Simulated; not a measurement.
# The antisite Sb_Li (site 1) in Li5SbO5 (C2/m) at charge +4, part 2 of 2

Aim: the structure, spin and electronic states of Sb_Li (site 1) in Li5SbO5 (C2/m) with charge +4. The model is a cell of 88 host atoms with 1 Li taken out and 1 Sb put in.

Plane-wave PAW DFT, PBEsol; relaxation and single points of a defect supercell at fixed charge in a uniform background.

So far: The starting structure; Geometry, PBEsol.

## 3. Levels and charges at this geometry

Level of this step: plane-wave PAW DFT, PBEsol; single point of a charged defect supercell on the structure relaxed with PBEsol.

Defect states can disperse in a cell of this size, so the energy is taken again at a 2×2×2 shifted mesh, on the relaxed structure. This run also reports how far each state near the gap is spread, and the spin density at the nuclei.

The sampling is now a 2×2×2 shifted mesh.

qp4_M2.point/input.yaml

```yaml
crystal:
  checkpoint: "../qp4_M2.relax.run"
  host: checkpoint
total_charge: 4
basis:
  ecutwfc: 420
  xc_grid: 2
hamiltonian:
  xc: pbesol
kpoints:
  mp_grid: { grid: [2, 2, 2], shift: [0.5, 0.5, 0.5] }
magnetization:
  spin_polarized: true
  initial_magnetization: 2
  spin_locking: { lock_magnetization: hard }
scf:
  occupations: { method: fermi_dirac, width: 0.01 }
  max_iter: 80
output:
  forces: true
  eigenvalues: true
  charged_corrections:
    epsilon: [3.28, 3.42, 3.24]
    static_epsilon: [[14.06, 0.0, 0.71], [0.0, 11.71, 0.0], [0.71, 0.0, 10.3]]
    defect_position: [0.655726, 0.655726, 0.569986]
  eigenstates: { localisation: true }
  populations: true
  efg: {}
checkpoint:
  read: "../qp4_M2.relax.run"
  write: "../qp4_M2.point.run"
  compress: false
  write_wavefunctions: false
  write_every: 100000
```

On the command line:

```console
$ dft run input.yaml --threads 4 --pin off --max-ram 7536MiB --backend cpu --events-out ev --progress --plain --runs-dir out
```

Numbers of over 12 decimals in the logs are rounded to 6 here.

What it wrote:

```text
[...]
crystal.checkpoint: the structure is that of <dir>, a `relax` run, at its step 9: its result, under pbesol at a charge of 4 e; 88 atoms read, 0 with a starting moment; crystal.structure_sha256 for this input is
Sb: output.efg is read without spin–orbit coupling, which moves field gradients at and beside such atoms by some per cent and up to a factor of two; PAW files take it under magnetization.noncollinear and magnetization.spin_orbit
[...]
Crystal: 88 atoms, lattice volume = 855.080 Å³
Basis set: ecut = 420 eV, 16739 PW (Γ), exchange–correlation on 144×144×160 points (8 copies of the dense FFT grid, shifted against one another)
Bands: 333, of which v1, the nominal top of the filled ones, is band 244 counted from 1 (243 counted from 0)
Symmetry: 1 space group operations
[...]
k-points: 4 of 8 (time reversal used)
[...]
Stability of the state it starts from, as read at its close in the collinear treatment: not read negative (Ritz values of 1 − χ₀K, real part plus size of imaginary part, from 0.96 to 1.0, by its mixing steps under no symmetry); [...]
Starting moments: Σ|m| = 2 μB on 88 of 88 sites; this step starts from the density that it was given
[...]
iter 1 solved again at ethr=8.80e-6 eV; its pass at ethr=3.10e-3 eV (dr2=4.29e-2 eV) is discarded
[...]
SCF iter  12: F=-88112.680970 eV  HF=-88112.680970 eV  |F-HF|=1.06e-9  |Δ(HF+E_count)|=   6.77e-9  Δρ=5.00e-7 (↑3.73e-7 ↓5.00e-7)  dr2=5.10e-9  dr2_m=4.29e-10  M=2.000 μB ∫|m|=2.179 μB  ethr=2.05e-11  ⟨swp⟩=2.0  Hψ=6089  notcnv=0
SCF 1 converged in 12 iterations: F = -88112.680970 eV  dr2 = 5.10e-9
[...]
SCF converged after 12 iterations
[...]
Magnetization: 2.0000 μB (245.0000 up, 243.0000 down)
Absolute magnetization: 2.1832 μB (∫|ρ↑−ρ↓|, with the PAW one-centre terms)
[...]
Per-site moments (μB) at R_I (Å): [(-0.000141282, 0.779919), (4.1423251077974587e-5, 0.801728), (0.000244418, 0.836447), [... 85 left out ...]
Free energy (F): -88112.680970 eV
[...]
Internal energy: -88112.677682 eV  (E = F + TS)
E sigma→0 (E₀):  -88112.679326 eV
Entropy (-TS):   -0.003288 eV (-0.037 meV/atom)
Fermi energy:    5.573594 (↑ 7.157645, ↓ 5.379073) eV
[...]
--- Forces (eV/Å), atoms counted from 1 ---
  atom   1  Li    -0.00705912    -0.00596940     0.00212918
  atom   2  Li    -0.00118930     0.00146121    -0.01399190
  [... 22 atoms left out ...]
  atom  25  Li    -0.01407375     0.00259557     0.00573117
  [... 18 atoms left out ...]
  atom  44  O     -0.02322077     0.01982409    -0.01898008
  [... 2 atoms left out ...]
  atom  47  Li    -0.01684854    -0.00256226     0.00521419
  [... 12 atoms left out ...]
  atom  60  Li    -0.01648977    -0.00743791    -0.02299568
  [... 5 atoms left out ...]
  atom  66  O     -0.02101842    -0.02731993    -0.01660557
  atom  67  Li     0.00504195     0.00318878     0.00109059
  [... 5 atoms left out ...]
  atom  73  O     -0.03593356    -0.00115780     0.03928110
  [... 7 atoms left out ...]
  atom  81  Sb     0.06793216     0.01159931    -0.03842624
  [... 3 atoms left out ...]
  atom  85  O      0.00396624    -0.01075527    -0.01759151
  [... 1 atom left out ...]
  atom  87  O      0.01019784    -0.00368056    -0.03174735
  [... 1 atom left out ...]
  max |Σ_I F_I| component: 2.23e-5 eV/Å
--- PAW observables at the nuclei: V_zz in 10²¹ V/m², potentials from the cell's mean, atoms counted from 1 ---
  [... 48 lines on atoms farther from the defect left out ...]
  atom  25  Li V_zz =    +0.230797   η = 0.3971   by run symmetry: allowed
            electrostatic potential = -169.680939 V   contact ρ = 93.023058 e/Å³   contact ρ_s (e/Å³): all electrons +0.000237, valence +0.000275
  [... 36 lines on atoms farther from the defect left out ...]
  atom  44  O  V_zz =    -7.221226   η = 0.8340   by run symmetry: allowed
[...]
atom  47  Li V_zz =    +0.232414   η = 0.2204   by run symmetry: allowed
[...]
atom  60  Li V_zz =    +0.259336   η = 0.5977   by run symmetry: allowed
[...]
atom  66  O  V_zz =    -7.092115   η = 0.8323   by run symmetry: allowed
[...]
atom  67  Li V_zz =    +0.199236   η = 0.1518   by run symmetry: allowed
[...]
atom  73  O  V_zz =    -7.583290   η = 0.8174   by run symmetry: allowed
[...]
atom  81  Sb V_zz =    -8.420856   η = 0.9142   by run symmetry: allowed
[...]
atom  85  O  V_zz =    -8.879476   η = 0.3946   by run symmetry: allowed
[...]
atom  87  O  V_zz =    +7.455668   η = 0.9693   by run symmetry: allowed
[...]
--- Charged-cell corrections in eV (Makov–Payne, q = +4.000 e, ε = [3.280, 3.420, 3.240] of the electrons, [[14.060, 0.000, 0.710], [0.000, 11.710, 0.000], [0.710, 0.000, 10.300]] with the ions) ---
[...]
F Makov-Payne    = n/a  (the rows are of the electrons' constant alone; dft place-levels tells what screens the charge)
[...]
--- Band table (eV; the first three rows and the last of 8) ---
[...]
[... further k-points left out ...]
--- Löwdin populations: 88 sites ---
  site symbol       q [e]    m [muB]
     0     Li      2.2496    -0.0003
     1     Li      2.2367    -0.0008
  [... 22 atoms left out ...]
    24     Li      2.2556     0.0025
  [... 18 atoms left out ...]
    43      O      6.9012     0.1465
  [... 2 atoms left out ...]
    46     Li      2.2555     0.0025
  [... 12 atoms left out ...]
    59     Li      2.2506    -0.0000
  [... 5 atoms left out ...]
    65      O      6.9017     0.1432
    66     Li      2.2559     0.0035
  [... 5 atoms left out ...]
    72      O      6.9018    -0.0073
  [... 7 atoms left out ...]
    80     Sb     13.2870     0.3824
  [... 3 atoms left out ...]
    84      O      6.8431     0.0741
  [... 1 atom left out ...]
    86      O      6.8701     0.1028
  [... 1 atom left out ...]
  spilling = 0.008810 (of n_electrons = 488.000000)
```

The job ended after 5.3 min (4 threads of Arm Neoverse V1, shared host; peak memory 5.6 GiB; 20 min of CPU time).

The column dr2 measures how far the density is from self-consistency, as an energy; F and HF (Harris–Foulkes) agree once it is small.

Under PBEsol at a 2×2×2 shifted mesh the largest force component on this structure is 0.07 eV/Å.

States next to the filling edge at the first k-point, on the run's own zero (eigenstates.tsv). The participation number counts the atoms that a state is spread over, of 88; bands count from 0.

| spin | band | energy (eV) | occupation | participation | largest share on | share |
| --- | --- | --- | --- | --- | --- | --- |
| down | 236 | 5.013 | 1.00 | 11.2 | O63 | 0.16 |
| down | 237 | 5.083 | 1.00 | 29.1 | O55 | 0.06 |
| down | 238 | 5.156 | 1.00 | 26.1 | O54 | 0.07 |
| down | 239 | 5.261 | 1.00 | 25.9 | O55 | 0.06 |
| down | 240 | 5.336 | 0.99 | 13.4 | O8 | 0.13 |
| down | 241 | 5.346 | 0.96 | 12.2 | O30 | 0.14 |
| down | 242 | 5.408 | 0.06 | 20.7 | O52 | 0.09 |
| down | 243 | 5.411 | 0.04 | 21.4 | O30 | 0.07 |
| down | 244 | 6.414 | 0.00 | 6.9 | Sb81 | 0.30 |
| down | 245 | 8.732 | 0.00 | 30.7 | Sb61 | 0.08 |
| down | 246 | 9.015 | 0.00 | 24.1 | Sb83 | 0.11 |
| up | 239 | 5.201 | 1.00 | 15.9 | O8 | 0.10 |
| up | 240 | 5.211 | 1.00 | 20.7 | O74 | 0.11 |
| up | 241 | 5.230 | 1.00 | 8.0 | O30 | 0.17 |
| up | 242 | 5.280 | 1.00 | 14.5 | O30 | 0.11 |
| up | 243 | 5.304 | 1.00 | 17.0 | O86 | 0.10 |
| up | 244 | 5.768 | 1.00 | 8.2 | Sb81 | 0.27 |
| up | 245 | 8.675 | 0.00 | 30.6 | Sb61 | 0.08 |
| up | 246 | 8.989 | 0.00 | 24.1 | Sb83 | 0.11 |
| up | 247 | 9.339 | 0.00 | 37.6 | Sb50 | 0.06 |
| up | 248 | 9.655 | 0.00 | 28.3 | Sb72 | 0.07 |
| up | 249 | 10.030 | 0.00 | 14.6 | Sb81 | 0.19 |

Under PBEsol at the first k-point of a 2×2×2 shifted mesh, the highest filled state is spin up, spread over 8 of 88 atoms, and the lowest empty one, 0.36 eV below it, is spin down, spread over 21 of 88 atoms.

Valence electrons by atom (Löwdin), nearest atoms first, with the excess over far atoms of the same element, which can also hold differences between inequivalent host sites (the log counts sites from 0):

| atom | distance from the centre (Å) | electrons | excess |
| --- | --- | --- | --- |
| Sb81 | 0.36 | 13.287 | 0.444 |
| O73 | 1.68 | 6.902 | -0.112 |
| O66 | 2.04 | 6.902 | -0.112 |
| O85 | 2.05 | 6.843 | -0.171 |
| O44 | 2.05 | 6.901 | -0.113 |
| O87 | 2.09 | 6.870 | -0.144 |
| Li25 | 2.73 | 2.256 | 0.006 |
| Li47 | 2.74 | 2.256 | 0.006 |

The largest moments in the atoms' spheres: O44 0.14, O66 0.13, O87 0.10, Sb81 0.09, O30 0.09, O52 0.09 μB.

Contact couplings A = (2/3) μ0 ge μB gN μN ρs / (2S h), for each element's most abundant magnetic isotope:

```csv
atom,isotope,distance from the centre (Å),contact spin density (e/Å³),A (MHz)
Sb81,121Sb,0.36,41.8,3334.2
Sb6,121Sb,6.90,-0.358,-28.5
Sb50,121Sb,5.12,-0.314,-25.0
Sb28,121Sb,5.12,-0.304,-24.3
Sb72,121Sb,6.31,-0.278,-22.1
O44,17O,2.05,0.378,-17.0
O66,17O,2.04,0.368,-16.5
O87,17O,2.09,0.367,-16.5
Sb61,121Sb,3.13,-0.116,-9.2
Sb39,121Sb,3.12,-0.112,-9.0
```

## 4. Summary of results

```json
{
  "charge": "+4",
  "total moment": "2.00 μB, locked in the input",
  "energy over the lowest state of this charge, uncorrected": "0.68 eV",
  "energy gained in the first finished relaxation of this state as set up": "4.73 eV, from the randomly displaced start",
  "largest displacement from the ideal sites": "0.36 Å",
  "neighbours of Sb81": "O 2.03, O 2.03, O 2.03, O 2.04, O 2.12, Li 2.84, Li 2.86 Å",
  "move of Sb81 off its site": "0.36 Å",
  "highest filled state at the first k-point": "spin up, spread over 8 of 88 atoms",
  "lowest empty state at the first k-point": "0.36 eV below it, spin down, spread over 21 of 88 atoms",
  "largest moment in an atom's sphere": "0.14 μB on O44; 1 other comes within a tenth of that"
}
```

**Reading.** At charge +4 the cell relaxes by 4.73 eV from its start (a figure that depends in part on that start) in its first finished relaxation; after the last one (PBEsol) atoms stand up to 0.36 Å from the ideal sites; at the first k-point the highest filled state is spread over 8 of 88 atoms and the lowest empty one lies 0.36 eV below it. Another run of this charge, with another spin or start, lies 0.68 eV lower under PBEsol at a 2×2×2 shifted mesh, so this is not the ground state. The energy fell by 4.731 eV from the randomly displaced start; against the sites as typed, Sb81 ends farthest off, by 0.36 Å, once the mean shift is taken out. Under PBEsol the spin or a carrier reads as spread out; as far as it is, those hyperfine couplings shrink as the cell grows and aren't those of a centre alone. What this leaves open: the images are only 8.1 Å apart; PBEsol makes the gap too small and tends to spread out bound carriers; spin–orbit coupling, which can matter with heavy atoms, is left out.

[Logs are printed without paths, hosts, clocks, repeated set-up lines and the standing remarks that a program may print on its own settings, such as how far it seeks lower states.]

[Hosts, paths, dates, database ids (printed as entryN), source tags and the programs' standing remarks are cut or masked in the printed files.]

[A defect's name tells the site on which it was built; relaxed atoms can leave that site.]

[For some hosts the program warned that the k-mesh of the response run may be too coarse for force constants and the static dielectric constant; such warnings are not shown here.]
